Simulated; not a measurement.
**Angle-resolved view of trilayer YCl**

Aim: the bands that angle-resolved photoemission would see on trilayer YCl, and the vacuum level.

Method: DFT, r2SCAN, plane-wave PAW, default files, scalar-relativistic.

## 1. Set-up

It takes space group R-3m (No. 166, trigonal). The conventional cell has a = 3.752 Å, b = 3.752 Å, c = 27.525 Å, α = 90.00°, β = 90.00°, γ = 120.00°. Nearest to Y lie 3 Cl at 2.75 Å. Cl has 3 Y at 2.75 Å nearest. Farther neighbours and most contacts between anions are not listed.

## 2. The crystal that the slab is cut from

The crystal itself, as given and without relaxation, is the reference for what the surface changes.

Contents of input.yaml:

```yaml
crystal:
  lattice:
    - [1.87615, 1.0831957075, 9.175]
    - [-1.87615, 1.0831957075, 9.175]
    - [0.0, -2.1663914151, 9.175]
  atoms:
    - { symbol: "Y", position: [0.78317, 0.78317, 0.78317] }
    - { symbol: "Y", position: [0.21683, 0.21683, 0.21683] }
    - { symbol: Cl, position: [0.6117, 0.6117, 0.6117] }
    - { symbol: Cl, position: [0.3883, 0.3883, 0.3883] }
kpoints:
  mp_grid: { grid: [8, 8, 8] }
scf:
  occupations: { method: fermi_dirac, width: 0.02 }
  n_extra_bands: 12
hamiltonian:
  xc: r2scan
  pseudopotentials: { kind: paw }
output:
  forces: true
  stress: true
  efg: { contact_densities: true }
  dos:
    projected: true
    de: 0.05
    e_range: [-30, 12]
    nscf_kmesh: { grid: [12, 12, 12] }
```

Command:

```
$ dft run input.yaml --threads 4 --pin off --max-ram 12288MiB --backend cpu --events-out ev --progress --plain --runs-dir out
```

Numbers of over 12 decimals in the logs are rounded to 6 here.

The log of the run:

```text
basis.fft_grid_basis auto: the FFT boxes are laid along the combinations [[1, 0, -1], [0, 1, -1], [0, 0, 1]] of the cell's own vectors, 3.752, 3.752 and 9.427 Å long. The dense box has 30×30×72 points. Along the cell's own vectors, as sized, it would have 72×72×72, 5.76 times as many. Of the 12 symmetry operations that the crystal satisfies within crystal.symmetry.tolerance (time reversal apart; of a slab, those that [...]
scf.n_extra_bands = 12 over 18 filled bands (N_el = 36.0): the run solves 30 bands
Y: output.efg is read without spin–orbit coupling, which moves field gradients at and beside such atoms by some per cent and up to a factor of two; PAW files take it under magnetization.noncollinear and magnetization.spin_orbit
Engine: dft, x86_64-unknown-linux-gnu
Pseudopotentials: kind: paw
Pseudopotential: Y, paw, valence charge 11, recommended cutoff 500 eV (meta_gga), Y.paw
Pseudopotential: Cl, paw, valence charge 7, recommended cutoff 500 eV (meta_gga), Cl.paw
Functional definition: r2SCAN
  parameter k0 = 0.174
  parameter k1 = 0.065
  parameter a1 = 4.9479
  exchange = r2scan_x(k0 = k0, k1 = k1, a1 = a1)
  correlation = r2scan_c
Crystal: 4 atoms, lattice volume = 111.875 Å³
Basis set: ecut = 500 eV, 2817 PW (Γ), FFT grids on a1−a3, a2−a3, a3, exchange–correlation on 120×120×288 points (64 copies of the dense FFT grid, shifted against one another)
Bands: 30, of which v1, the nominal top of the filled ones, is band 18 counted from 1 (17 counted from 0)
Symmetry: 12 space group operations
Space group: R-3m (ITA 166), of the structure as read, at distance tolerance 4.8e-5 Å
k-points: 65 of 512
Non-local potential: Y, projectors of the file, l = 0: 3, l = 1: 2, l = 2: 2, l = 3: 1
Non-local potential: Cl, projectors of the file, l = 0: 2, l = 1: 2, l = 2: 2
PAW form: soft (Blöchl's): semilocal exchange-correlation on the pseudo side does not see the compensation charge
PAW frozen core: Y, regenerated for the run's functional (the file was generated under x = pbe(κ = 0.804, μ = 0.219515), c = pbe(β = 0.066725))
PAW frozen core: Cl, regenerated for the run's functional (the file was generated under x = pbe(κ = 0.804, μ = 0.219515), c = pbe(β = 0.066725))
PAW one-centre angular grid: Y, 590 points (default); XC on 160 Gauss nodes
PAW one-centre angular grid: Cl, 302 points (default); XC on 160 Gauss nodes
Initial density: superposition of atomic densities (neutral atoms: chi_scale 0, normalization atom), corrected by the library's trained network
Initial wavefunctions: pseudopotential atomic-orbital guess
Functional: x = r2scan, c = r2scan; τ floored in thin density (d = 2e-4 eV/Å³)
SCF iter   1: F=—  HF=-9893.196569 eV  |F-HF|=—  |Δ(HF+E_count)|=         —  Δρ=5.12e-3  dr2=3.18e-2  dr2_τ=1.81e-2  ethr=1.77e-3  ⟨swp⟩=6.2  Hψ=8817  notcnv=0  defer=97
preconditioner: auto → LDOS  [metal: Δε(μ)=0.001 eV  Ē_g=8.463 eV  σ=0.020 eV  W_gap=0.02  n_scr=30 (ndim 8)  ℏωp=14.0 eV  f_vac=0.036  D(μ)=18.04/eV (n_scr^D=308)  β→1.0]
SCF iter   2: F=—  HF=-9893.265878 eV  |F-HF|=—  |Δ(HF+E_count)|=   6.93e-2  Δρ=2.00e-3  dr2=8.96e-3  dr2_τ=6.22e-4  ethr=8.85e-5  ⟨swp⟩=3.0  Hψ=4281  notcnv=0  defer=291
SCF iter   3: F=—  HF=-9893.267255 eV  |F-HF|=—  |Δ(HF+E_count)|=   1.38e-3  Δρ=1.05e-3  dr2=3.56e-3  dr2_τ=7.58e-5  ethr=2.49e-5  ⟨swp⟩=2.0  Hψ=2668  notcnv=0  defer=291
SCF iter   4: F=—  HF=-9893.267788 eV  |F-HF|=—  |Δ(HF+E_count)|=   5.33e-4  Δρ=6.10e-4  dr2=9.50e-4  dr2_τ=1.87e-5  ethr=9.89e-6  ⟨swp⟩=2.0  Hψ=2666  notcnv=0  defer=291
SCF iter   5: F=—  HF=-9893.268121 eV  |F-HF|=—  |Δ(HF+E_count)|=   3.33e-4  Δρ=3.62e-4  dr2=3.16e-4  dr2_τ=1.06e-5  ethr=2.64e-6  ⟨swp⟩=2.2  Hψ=2512  notcnv=0  defer=291
SCF iter   6: F=—  HF=-9893.268180 eV  |F-HF|=—  |Δ(HF+E_count)|=   5.89e-5  Δρ=1.36e-4  dr2=2.79e-5  dr2_τ=3.78e-7  ethr=8.78e-7  ⟨swp⟩=2.0  Hψ=2196  notcnv=0  defer=291
SCF iter   7: F=—  HF=-9893.268190 eV  |F-HF|=—  |Δ(HF+E_count)|=   9.96e-6  Δρ=8.31e-5  dr2=3.69e-6  dr2_τ=1.08e-7  ethr=7.74e-8  ⟨swp⟩=2.7  Hψ=2629  notcnv=0  defer=291
SCF iter   8: F=—  HF=-9893.268202 eV  |F-HF|=—  |Δ(HF+E_count)|=   1.18e-5  Δρ=4.46e-5  dr2=1.19e-6  dr2_τ=4.62e-8  ethr=1.03e-8  ⟨swp⟩=2.2  Hψ=2554  notcnv=0  defer=291
SCF iter   9: F=—  HF=-9893.268205 eV  |F-HF|=—  |Δ(HF+E_count)|=   3.40e-6  Δρ=2.42e-5  dr2=2.30e-7  dr2_τ=1.16e-8  ethr=3.30e-9  ⟨swp⟩=2.2  Hψ=2592  notcnv=0  defer=291
SCF iter  10: F=-9893.268207 eV  HF=-9893.268207 eV  |F-HF|=3.74e-7  |Δ(HF+E_count)|=   1.36e-6  Δρ=9.58e-6  dr2=3.20e-8  dr2_τ=1.18e-9  ethr=2.78e-10  ⟨swp⟩=10.4  Hψ=9186  notcnv=0
SCF 1 converged in 10 iterations: F = -9893.268207 eV  dr2 = 3.20e-8
  greatest PAW one-centre occupation: 0.996 electrons in one spin orbital (limit 2), on the Y atom at site 1 (counted from 0), in its partial waves of l = 0
NSCF: frozen V_eff on 189 k-points
SCF converged after 10 iterations
Free energy (F): -9893.268207 eV
Harris-Foulkes:  -9893.268207 eV  (|F-HF|=3.74e-7)
Internal energy: -9893.245769 eV  (E = F + TS)
E sigma→0 (E₀):  -9893.256988 eV
Entropy (-TS):   -0.022438 eV (-5.609 meV/atom)
Fermi energy:    7.550439 eV
--- Per-component energies (eV) ---
  E_band       = -325.900258
  E_kinetic    = 932.167628
  E_local      = -1923.712015  (includes V_loc(G=0)·N_el)
  E_nonlocal   = 155.578499
  E_hartree    = 637.758419
  E_xc         = -544.991191
  E_vxc        = -714.015934  (∫ρ·V_xc dr)
  E_paw        = -7016.231188  (= ΣΔE_a)
  E_vpaw       = -89.559781  (= ΣTr[D̂ρ^β])
  E_aug_tail   = 0.000077  (compensation charges beyond the density's cutoff)
  E_vtau       = 38.125148  (kinetic-family band-sum trace: ∫τ·v_τ [+ j·A + Jᵃ·Aᵃ] dr)
  E_ewald      = -2133.235279
  E_core_change = -0.580721  (= ΣΔE_core)
  E_smearing   = -0.022438  (= −TS)
  E_closure    = 0.000000  (closes the sum)
  Σ components = -9893.268207   (vs F -9893.268207, Δ=0.00e0)
--- Forces (eV/Å), atoms counted from 1 ---
  atom   1  Y      0.00000000     0.00000000    -0.19872804
  atom   2  Y      0.00000000    -0.00000000     0.19872804
  atom   3  Cl     0.00000000    -0.00000000     0.14118782
  atom   4  Cl     0.00000000     0.00000000    -0.14118782
  max |Σ_I F_I| component: 0.00e0 eV/Å
--- Stress (GPa, compression-positive) ---
        1.000475       0.000000       0.000000
        0.000000       1.000475      -0.000000
        0.000000      -0.000000       2.630683
  P = ⅓ Tr σ = 1.5439 GPa (15.439 kbar)
--- PAW observables at the nuclei: V_zz in 10²¹ V/m², potentials from the cell's mean, atoms counted from 1 ---
  atom   1  Y  V_zz =    -3.616581   η = 0.0000   by run symmetry: allowed
            electrostatic potential = -5711.552679 V   contact ρ = 443563.370025 e/Å³
  atom   2  Y  V_zz =    -3.616581   η = 0.0000   by run symmetry: allowed
            electrostatic potential = -5711.552679 V   contact ρ = 443563.370025 e/Å³
  atom   3  Cl V_zz =    -0.480747   η = 0.0000   by run symmetry: allowed
            electrostatic potential = -1775.427632 V   contact ρ = 24060.742189 e/Å³
  atom   4  Cl V_zz =    -0.480747   η = 0.0000   by run symmetry: allowed
            electrostatic potential = -1775.427632 V   contact ρ = 24060.742189 e/Å³
--- Band table (eV; the first three rows and the last of 65) ---
  k-point 0: bands = [... 14 lower, 2.9820, 2.9820, 5.3320, 7.6281, 9.5161, 9.5161, 9.8133, 10.0686, ... 8 higher]
  k-point 1: bands = [... 14 lower, 2.8145, 2.9493, 5.5796, 7.5633, 9.0192, 9.6009, 9.8636, 10.1866, ... 8 higher]
  k-point 2: bands = [... 14 lower, 2.7000, 2.8573, 6.0218, 7.4940, 8.2325, 9.5370, 9.8699, 10.6259, ... 8 higher]
  k-point 64: bands = [... 14 lower, 2.9560, 2.9560, 5.6755, 7.3580, 9.4782, 9.4782, 9.7097, 10.1202, ... 8 higher]
```

The job ended after 9.4 s (4 threads of AMD EPYC 9R14 (Zen 4), shared host; peak memory 0.95 GiB; 35 s of CPU time).

In the SCF lines HF is the Harris–Foulkes energy and dr2 the Hartree energy of the density residual, in eV; the loop may stop once dr2 is under the threshold and the program's other checks hold. Hψ counts applications of the Hamiltonian.

Numbers from this step:

- free energy: -9893.2682 eV
- energy at zero smearing: -9893.2570 eV
- smearing term TS: 0.02244 eV
- Fermi energy: 7.550 eV
- symmetry operations: 12
- pressure: 1.544 GPa
- zero of energy: Fermi level
- share of occupied states in no projected shell: 0.0082 of the occupied states in the window
- DOS at the Fermi level: 15.60 states/eV/cell

Recipe: projected DOS times atomic cross section and asymmetry factor (unpolarised light, 54.7° from the beam), occupied states only, Fermi edge at 300 K, a Lorentzian width of 0.05 eV growing by 0.05 eV per eV of binding energy, and a resolution of 0.1 eV. Curves are cut 10 eV under the photon energy, above any shell that the free atom's threshold puts out of reach, or at the lower edge of the window: 11.2 eV at 21.2 eV, 25.4 eV at 150 eV, 25.4 eV at 1486.7 eV and 25.4 eV at 9251.7 eV. Matrix elements of the solid and inelastic losses aren't modelled, nor non-dipole terms, which matter above 3 keV.

How the area divides among the shells (%):

```csv
shell,21.2 eV,150 eV,1486.7 eV,9251.7 eV
Y 5s,0.1,0.5,0.8,2.3
Y 4p,0.0,29.4,69.1,76.0
Y 4d,33.6,7.6,4.5,0.8
Cl 3s,0.0,14.4,13.4,17.7
Cl 3p,66.2,48.1,12.1,3.1
```

At the Fermi level the DOS is 15.60 states/eV a cell, and on the broadened curves Y 4d holds 86 % of the total there.

[end of part 1 of 4]

[Logs are printed without paths, hosts, clocks, repeated set-up lines and the standing remarks that a program may print on its own settings, such as how far it seeks lower states.]

[Hosts, paths, dates, database ids (printed as entryN), source tags and the programs' standing remarks are cut or masked in the printed files.]

[Maps of the electrostatic potential energy from the program leave out the sawtooth potential of an applied field or a dipole correction, so their vacuum need not be flat; work functions include it.]
